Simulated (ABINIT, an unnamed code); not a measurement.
## Cs2LiGaF6 (P-3m1): changed settings of a GW run in ABINIT

What do changed inputs do to GW on Cs2LiGaF6 (P-3m1)?

Main program and level: ABINIT 10.8.3; LDA and many-body steps on it, plane waves.

## Step 1: Set-up

The structure is trigonal, space group P-3m1 (No. 164). The conventional cell has a = 6.249 Å, b = 6.249 Å, c = 5.086 Å, α = 90.00°, β = 90.00°, γ = 120.00°. Nearest to Cs lie 12 F at 3.14 to 3.33 Å. Nearest to Li lie 6 F at 2.01 Å. Nearest to Ga lie 6 F at 1.93 Å. Nearest to F lie 1 Ga at 1.93 Å and 1 Li at 2.01 Å and 4 Cs at 3.14 to 3.33 Å. Farther neighbours and most contacts between anions are not listed.

The cell and positions come from the Crystallography Open Database and are kept as given unless a step says otherwise. Spin-orbit coupling is left out unless a step names it.

## Step 2: Screening, 3×3×2 mesh, 151 bands, screening to 141.5 eV

This step: ABINIT 10.8.3; RPA screening on LDA, plane waves, norm-conserving pseudopotentials.

The RPA dielectric matrix is built and inverted for each q.

The input, run.abi:

```
acell 3*1.0 Angstrom
rprim 
  6.248999999972 0.000000000007 0.000000000000
  -3.124499999992 5.411792748221 0.000000000000
  0.000000000000 0.000000000000 5.086000000000
ntypat 4
znucl 55 3 31 9
natom 10
typat 1 1 2 3 4 4 4 4 4 4
xred 
  0.333333333333 0.666666666667 0.269900000000
  0.666666666667 0.333333333333 0.730100000000
  0.000000000000 0.000000000000 0.500000000000
  0.000000000000 0.000000000000 0.000000000000
  0.139000000000 0.278000000000 0.761800000000
  0.722000000000 0.861000000000 0.761800000000
  0.139000000000 0.861000000000 0.761800000000
  0.278000000000 0.139000000000 0.238200000000
  0.861000000000 0.722000000000 0.238200000000
  0.861000000000 0.139000000000 0.238200000000
pp_dirpath "pseudos"
pseudos "Cs.upf, Li.upf, Ga.upf, F.upf"
ecut 45
ngkpt 3 3 2
nshiftk 1
shiftk 0 0 0
kptopt 1
chksymbreak 0
istwfk *1
occopt 1
irdwfk 1
optdriver 3
nband 151
ecuteps 5.2
inclvkb 2
awtr 1
symchi 1
indata_prefix "in"
outdata_prefix "out"
tmpdata_prefix "tmp"
```

Launch:

```console
$ OMP_NUM_THREADS=1 mpirun -n 4 abinit run.abi > log
```

What it wrote:

```text
.Version 10.8.3 of ABINIT. v10.8.2 released Aug 2026.

 Symmetries : space group P-3 m 1 (#164); Bravais hP (primitive hexag.)
[... echo of the input left out ...]
== DATASET  1 ==================================================================
-   mpi_nproc: 4, omp_nthreads: 1 (-1 if OMP is not activated)

--- !DatasetInfo
iteration_state: {dtset: 1, }
dimensions: {natom: 10, nkpt: 6, mband: 151, nsppol: 1, nspinor: 1, nspden: 1, mpw: 16782, }
cutoff_energies: {ecut:  45.0, pawecutdg:  -1.0, }
electrons: {nelect:   8.40000000E+01, charge:   0.00000000E+00, occopt:   1.00000000E+00, tsmear:   1.00000000E-02, }

 SCREENING: Calculation of the susceptibility and dielectric matrices

 Based on a program developped by R.W. Godby, V. Olevano, G. Onida, and L. Reining.
 Incorporated in ABINIT by V. Olevano, G.-M. Rignanese, and M. Torrent.
.Using double precision arithmetic ; gwpc =  8

[... cell and pseudopotentials left out ...]
--------------------------------------------------------------------------------

 ==== K-mesh for the wavefunctions ====
 Number of points in the irreducible wedge :     6
[... list of points left out ...]
 Together with 12 symmetry operations and time-reversal symmetry
 yields    18 points in the full Brillouin Zone.

 ==== Q-mesh for the screening function ====
 Number of points in the irreducible wedge :     6
[... list of points left out ...]
 Together with 12 symmetry operations and time-reversal symmetry
 yields    18 points in the full Brillouin Zone.

 setmesh: FFT mesh size selected  =    45x   45x   40
          total number of points  =        81000

 vcoul_init : cutoff-mode = AUXILIARY_FUNCTION
 q-points for optical limit:   1
     1)      0.000010    0.000020    0.000030

- screening: taking advantage of time-reversal symmetry
- Maximum band index for partially occupied states nbvw = 42
- Remaining bands to be divided among processors   nbcw = 109
- Number of bands treated by each node ~27

 Number of electrons calculated from density =   84.0000; Expected =   84.0000
 average of density, n =  0.072369
 r_s =    1.4886
 omega_plasma =   25.9497 [eV]

 calculating chi0 at frequencies [eV] :
  1    0.000000E+00    0.000000E+00
  2    0.000000E+00    2.594973E+01

--------------------------------------------------------------------------------
  q-point number  1        q = ( 0.000000, 0.000000, 0.000000) [r.l.u.]
--------------------------------------------------------------------------------
[... chi0 elements left out ...]
 For q-point:  0.000010 0.000020 0.000030
  dielectric constant =   2.1900
  dielectric constant without local fields =   2.4625

  Average fulfillment of the sum rule on Im[epsilon] for q-point    1 :     35.05  [%]
[... wings left out ...]
  q-point number  2        q = ( 0.333333, 0.000000, 0.000000) [r.l.u.]
--------------------------------------------------------------------------------
[... chi0 elements left out ...]
  Average fulfillment of the sum rule on Im[epsilon] for q-point    2 :     41.78  [%]

 [... 4 further q-points ...]
```

It took 4.6 min on 4 MPI ranks of Intel Xeon Platinum 8488C (Sapphire Rapids), shared host; peak memory 4.2 GiB; 18 min of CPU time.

This step gave:

| Quantity | Value |
| --- | --- |
| ε∞ with local fields, on this mesh, along the program's q direction | 2.19 |
| the same without local fields | 2.462 |
| plasma frequency | 25.95 eV |
| plane waves in the screening matrix | 645 |

Local fields lower ε∞ by 11 %. On a Γ-centred mesh this coarse the value itself is usually too large, while a short band sum pulls it down.

## Step 3: Base

The self-energy is evaluated for the states that the input lists, and the levels follow from it, in one-shot runs by the linearised quasiparticle equation.

This step: G0W0 on LDA, plane waves, norm-conserving pseudopotentials.

run.abi, as its differences from that of step 2:

```diff
@@ -31,8 +31,15 @@
 irdwfk 1
-optdriver 3
+optdriver 4
 nband 151
+gwcalctyp 0
+ecutsigx 45
+symsigma 1
+nkptgw 1
+kptgw 
+  0.0000000000 0.0000000000 0.0000000000
+bdgw 
+  40 44
 ecuteps 5.2
-inclvkb 2
-awtr 1
-symchi 1
+irdscr 1
+ppmodel 1
 indata_prefix "in"
```

What it wrote:

```text
.Version 10.8.3 of ABINIT. v10.8.2 released Aug 2026.

 Symmetries : space group P-3 m 1 (#164); Bravais hP (primitive hexag.)
[... echo of the input left out ...]
== DATASET  1 ==================================================================
-   mpi_nproc: 4, omp_nthreads: 1 (-1 if OMP is not activated)

--- !DatasetInfo
iteration_state: {dtset: 1, }
dimensions: {natom: 10, nkpt: 6, mband: 151, nsppol: 1, nspinor: 1, nspden: 1, mpw: 16782, }
cutoff_energies: {ecut:  45.0, pawecutdg:  -1.0, }
electrons: {nelect:   8.40000000E+01, charge:   0.00000000E+00, occopt:   1.00000000E+00, tsmear:   1.00000000E-02, }

 SIGMA: Calculation of the GW corrections

 Based on a program developped by R.W. Godby, V. Olevano, G. Onida, and L. Reining.
 Incorporated in ABINIT by V. Olevano, G.-M. Rignanese, and M. Torrent.
.Using double precision arithmetic ; gwpc =  8

[... cell and pseudopotentials left out ...]
--------------------------------------------------------------------------------

 ==== K-mesh for the wavefunctions ====
 Number of points in the irreducible wedge :     6
[... list of points left out ...]
 Together with 12 symmetry operations and time-reversal symmetry
 yields    18 points in the full Brillouin Zone.

 ==== Q-mesh for screening function ====
 Number of points in the irreducible wedge :     6
[... list of points left out ...]
 Together with 12 symmetry operations and time-reversal symmetry
 yields    18 points in the full Brillouin Zone.

 vcoul_init : cutoff-mode = AUXILIARY_FUNCTION
 q-points for optical limit:   1
     1)      0.000010    0.000020    0.000030
 setmesh: FFT mesh size selected  =    64x   64x   60
          total number of points  =       245760

 Number of electrons calculated from density =   84.0000; Expected =   84.0000
 average of density, n =  0.072369
 r_s =    1.4886
 omega_plasma =   25.9497 [eV]

 === KS Band Gaps ===
  >>>> For spin  1
   Minimum direct gap =   5.9934 [eV], located at k-point      :   0.0000  0.0000  0.0000
   Fundamental gap    =   5.9934 [eV], Top of valence bands at :   0.0000  0.0000  0.0000
                                       Bottom of conduction at :   0.0000  0.0000  0.0000
 SIGMA fundamental parameters:
 PLASMON POLE MODEL  1
 number of plane-waves for SigmaX                16679
 number of plane-waves for SigmaC and W            645
 number of plane-waves for wavefunctions         16679
 number of bands                                   151
 number of independent spin polarizations            1
 number of spinorial components                      1
 number of k-points in IBZ                           6
 number of q-points in IBZ                           6
 number of symmetry operations                      12
 number of k-points in BZ                           18
 number of q-points in BZ                           18
 number of frequencies for dSigma/dE                 9
 frequency step for dSigma/dE [eV]                0.25
 number of omega for Sigma on real axis              0
 max omega for Sigma on real axis  [eV]           0.00
 zcut for avoiding poles [eV]                     0.10

 EPSILON^-1 parameters (SCR file):
 dimension of the eps^-1 matrix on file            645
 dimension of the eps^-1 matrix used               645
 number of plane-waves for wavefunctions         16679
 number of bands                                   151
 number of q-points in IBZ                           6
 number of frequencies                               2
 number of real frequencies                          1
 number of imag frequencies                          1

 matrix elements of self-energy operator (all in [eV])

 Perturbative Calculation

--- !SelfEnergy_ee
iteration_state: {dtset: 1, }
kpoint     : [   0.000,    0.000,    0.000, ]
spin       : 1
KS_gap     :    5.993
QP_gap     :   10.077
Delta_QP_KS:    4.083
data: !SigmaeeData |
     Band     E0 <VxcDFT>   SigX SigC(E0)      Z dSigC/dE  Sig(E)    E-E0       E
       40  -0.751 -22.267 -30.024   5.464   0.798  -0.253 -24.097  -1.830  -2.581
       41  -0.751 -22.267 -30.024   5.464   0.798  -0.253 -24.097  -1.830  -2.581
       42  -0.612 -22.365 -30.250   5.604   0.795  -0.257 -24.180  -1.814  -2.426
       43   5.381 -12.794  -7.850  -2.352   0.876  -0.142 -10.525   2.269   7.650
       44   7.752  -8.880  -4.161  -2.580   0.887  -0.128  -6.983   1.896   9.648

== END DATASET(S) ==============================================================
================================================================================

 -outvars: echo values of variables after computation  --------
           etotal      0.0000000000E+00
            nband         151
             nkpt           6
          spgroup         164
 [... the other variables as echoed above ...]

 Calculation completed.
```

Elapsed: 25 s, on 4 MPI ranks; peak memory 2.5 GiB.

This step gave:

```yaml
g0w0_gap_on_the_points_computed: 10.08 eV
starting_gap_on_the_mesh: 5.993 eV
k_of_the_valence_top: 0, 0, 0
k_of_the_conduction_bottom: 0, 0, 0
z_at_the_valence_top: 0.795
z_at_the_conduction_bottom: 0.876
least_direct_g0w0_gap_on_the_computed_points: 10.08 eV
```

The gap on the mesh goes from 5.99 eV to 10.08 eV, a correction of +4.08 eV.

## Step 4: Scissors in G

run.abi, as its differences from that of step 3:

```diff
@@ -44,2 +44,3 @@
 ppmodel 1
+mbpt_sciss 1.0 eV
 indata_prefix "in"
```

What it wrote:

```text
.Version 10.8.3 of ABINIT. v10.8.2 released Aug 2026.

 Symmetries : space group P-3 m 1 (#164); Bravais hP (primitive hexag.)
[... echo of the input left out ...]
== DATASET  1 ==================================================================
-   mpi_nproc: 4, omp_nthreads: 1 (-1 if OMP is not activated)

--- !DatasetInfo
iteration_state: {dtset: 1, }
dimensions: {natom: 10, nkpt: 6, mband: 151, nsppol: 1, nspinor: 1, nspden: 1, mpw: 16782, }
cutoff_energies: {ecut:  45.0, pawecutdg:  -1.0, }
electrons: {nelect:   8.40000000E+01, charge:   0.00000000E+00, occopt:   1.00000000E+00, tsmear:   1.00000000E-02, }

 SIGMA: Calculation of the GW corrections

 Based on a program developped by R.W. Godby, V. Olevano, G. Onida, and L. Reining.
 Incorporated in ABINIT by V. Olevano, G.-M. Rignanese, and M. Torrent.
.Using double precision arithmetic ; gwpc =  8

[... cell and pseudopotentials left out ...]
--------------------------------------------------------------------------------

 ==== K-mesh for the wavefunctions ====
 Number of points in the irreducible wedge :     6
[... list of points left out ...]
 Together with 12 symmetry operations and time-reversal symmetry
 yields    18 points in the full Brillouin Zone.

 ==== Q-mesh for screening function ====
 Number of points in the irreducible wedge :     6
[... list of points left out ...]
 Together with 12 symmetry operations and time-reversal symmetry
 yields    18 points in the full Brillouin Zone.

 vcoul_init : cutoff-mode = AUXILIARY_FUNCTION
 q-points for optical limit:   1
     1)      0.000010    0.000020    0.000030
 setmesh: FFT mesh size selected  =    64x   64x   60
          total number of points  =       245760

 Number of electrons calculated from density =   84.0000; Expected =   84.0000
[...]
number of symmetry operations                      12
 number of k-points in BZ                           18
 number of q-points in BZ                           18
 number of frequencies for dSigma/dE                 9
 frequency step for dSigma/dE [eV]                0.25
 number of omega for Sigma on real axis              0
 max omega for Sigma on real axis  [eV]           0.00
 zcut for avoiding poles [eV]                     0.10
 scissor energy [eV]                              1.00

 EPSILON^-1 parameters (SCR file):
 dimension of the eps^-1 matrix on file            645
 dimension of the eps^-1 matrix used               645
 number of plane-waves for wavefunctions         16679
 number of bands                                   151
 number of q-points in IBZ                           6
 number of frequencies                               2
 number of real frequencies                          1
 number of imag frequencies                          1

 matrix elements of self-energy operator (all in [eV])

 Perturbative Calculation

--- !SelfEnergy_ee
iteration_state: {dtset: 1, }
kpoint     : [   0.000,    0.000,    0.000, ]
spin       : 1
KS_gap     :    5.993
QP_gap     :   10.170
Delta_QP_KS:    4.177
data: !SigmaeeData |
     Band     E0 <VxcDFT>   SigX SigC(E0)      Z dSigC/dE  Sig(E)    E-E0       E
       40  -0.751 -22.267 -30.024   5.480   0.798  -0.253 -24.085  -1.818  -2.568
       41  -0.751 -22.267 -30.024   5.480   0.798  -0.253 -24.085  -1.818  -2.568
       42  -0.612 -22.365 -30.250   5.620   0.796  -0.257 -24.168  -1.802  -2.415
       43   5.381 -12.794  -7.850  -2.376   0.877  -0.141 -10.420   2.374   7.755
       44   7.752  -8.880  -4.161  -2.593   0.887  -0.127  -6.881   1.999   9.750

== END DATASET(S) ==============================================================
================================================================================

 -outvars: echo values of variables after computation  --------
           etotal      0.0000000000E+00
            nband         151
             nkpt           6
          spgroup         164
 [... the other variables as echoed above ...]

 Calculation completed.
```

Elapsed: 25 s, on 4 MPI ranks; peak memory 2.5 GiB; 99 s of CPU time.

This step gave:

```
G0W0 gap on the points computed              : 10.17 eV
starting gap on the mesh                     : 5.993 eV
k of the valence top                         : 0, 0, 0
k of the conduction bottom                   : 0, 0, 0
Z at the valence top                         : 0.796
Z at the conduction bottom                   : 0.877
least direct G0W0 gap on the computed points : 10.17 eV
```

## Step 5: Unknown plasmon-pole model

run.abi, as its differences from that of step 4:

```diff
@@ -43,4 +43,3 @@
 irdscr 1
-ppmodel 1
-mbpt_sciss 1.0 eV
+ppmodel 7
 indata_prefix "in"
```

What it wrote:

```text
.Version 10.8.3 of ABINIT. v10.8.2 released Aug 2026.

 Symmetries : space group P-3 m 1 (#164); Bravais hP (primitive hexag.)
================================================================================
 Values of the parameters that define the memory need of the present run
     intxc =       0    ionmov =       0      iscf =       7    lmnmax =       8
     lnmax =       8     mgfft =      72  mpssoang =       4    mqgrid =    3089
     natom =      10  nloc_mem =       1    nspden =       1   nspinor =       1
    nsppol =       1      nsym =      12    n1xccc =    2501    ntypat =       4
    occopt =       1   xclevel =       1
-    mband =         151        mffmem =           1         mkmem =           2
       mpw =       16782          nfft =      311040          nkpt =           6
================================================================================
  Rough estimation (10% accuracy) of disk space for files :
================================================================================

--------------------------------------------------------------------------------
------------- Echo of variables that govern the present computation ------------
--------------------------------------------------------------------------------
 -outvars: echo values of preprocessed input variables --------
            acell      1.8897261259E+00  1.8897261259E+00  1.8897261259E+00 Bohr

             bdgw          40      44
      chksymbreak           0
             ecut      4.50000000E+01 Hartree
          ecuteps      5.20000000E+00 Hartree
         ecutsigx      4.50000000E+01 Hartree
          ecutwfn      4.50000000E+01 Hartree
-          fftalg         312
           irdscr           1
           irdwfk           1

              ixc       -1012
[...]
pspatm : epsatm=   21.89818218
         --- l  ekb(1:nproj) -->
[...]
pspatm: atomic psp has been read  and splines computed

- F Generated using ONCVPSP code by D. R. Hamann
-  9.00000   7.00000  201202                  znucl, zion, pspdat
12 -1012 2 -1 824                             pspcod,pspxc,lmax,lloc,mmax
     nproj     2     2     1     0
  pspatm : epsatm=    4.94580260
         --- l  ekb(1:nproj) -->
             0    6.487052    1.061847
             1   -4.029087   -1.312559
             2   -2.364936
 pspatm: atomic psp has been read  and splines computed

   8.12481486E+03                                ecore*ucvol(ha*bohr**3)
--------------------------------------------------------------------------------

 ==== K-mesh for the wavefunctions ====
 Number of points in the irreducible wedge :     6
 Reduced coordinates and weights :

     1)     0.00000000E+00  0.00000000E+00  0.00000000E+00       0.05556
     2)     3.33333333E-01  0.00000000E+00  0.00000000E+00       0.33333
     3)     3.33333333E-01  3.33333333E-01  0.00000000E+00       0.11111
[...]
Together with 12 symmetry operations and time-reversal symmetry
 yields    18 points in the full Brillouin Zone.

 ==== Q-mesh for screening function ====
 Number of points in the irreducible wedge :     6
 Reduced coordinates and weights :

[...]
5)     3.33333333E-01  0.00000000E+00  5.00000000E-01       0.33333
     6)     3.33333333E-01  3.33333333E-01  5.00000000E-01       0.11111

 Together with 12 symmetry operations and time-reversal symmetry
 yields    18 points in the full Brillouin Zone.

 vcoul_init : cutoff-mode = AUXILIARY_FUNCTION
 q-points for optical limit:   1
     1)      0.000010    0.000020    0.000030
 setmesh: FFT mesh size selected  =    64x   64x   60
          total number of points  =       245760

 Number of electrons calculated from density =   84.0000; Expected =   84.0000
 average of density, n =  0.072369
 r_s =    1.4886
 omega_plasma =   25.9497 [eV]

--- !BUG
message: |
    Wrong ppm%model: 7

--- !BUG
message: |
    Wrong ppm%model: 7

--- from the log ---
Wrong ppm%model: 7
```

It took 4.7 s on 4 MPI ranks; peak memory 0.59 GiB.

The run stopped with an error after 4.7 s.

The program's words: Wrong ppm%model: 7

The fault put into this input: unknown plasmon-pole model.

## Step 6: Side by side

Times are wall times on 4 MPI ranks of Intel Xeon Platinum 8488C (Sapphire Rapids), shared host, good to a factor of about two. A run's time includes the screening step that it read.

```
          run   mesh  bands  screening cutoff (eV)  DFT gap (eV)  gap on the mesh (eV)  direct (eV)  ε∞ used   time
         base  3×3×2    151                  141.5         5.993                10.076       10.076     2.19  5 min
scissors in G  3×3×2    151                  141.5         5.993                10.170       10.170     2.19  5 min
```

## Step 7: What came out

```json
{
 "base": "10.076 eV",
 "scissors in G": "10.170 eV",
 "known limits": "not at the basis limit; no spin-orbit coupling; coarse k mesh"
}
```

What this shows: Scissors in G: +0.094 eV against base (keys changed: mbpt_sciss). Bands and cutoff are finite, so the gap is not at the basis limit. The miss can reach some tenths of an eV and take either sign; the mesh is an error of its own. In the G0W0 runs levels were corrected at 1 k point alone, so a gap called «on the mesh» is the least over those, and an edge elsewhere would be missed. The 3×3×2 mesh is coarse for this cell, which bears on the long-range parts of exchange and screening. The many-body steps are scalar-relativistic: spin-orbit coupling is not in them.

[Paths, hosts, dates, memory and timing lines, banners, echoed tables and standing remarks are left out of the program output.]

[Logs are printed without paths, hosts, clocks, repeated set-up lines and the standing remarks that a program may print on its own settings, such as how far it seeks lower states.]

[Runs of the session that timed out or met a known fault of the program may be left out.]

[Hosts, paths, dates, database ids (printed as entryN), source tags and the programs' standing remarks are cut or masked in the printed files.]

[G0W0 gaps are taken among the corrected bands and points alone; a level outside them can change the order at an edge.]

[Where the unnamed code stands beside ABINIT at settings called matched, ABINIT's density can come from a denser mesh and the files from another edition; pairs whose starting gaps differed by over 0.03 eV were left out, so agreement reads better than it is.]
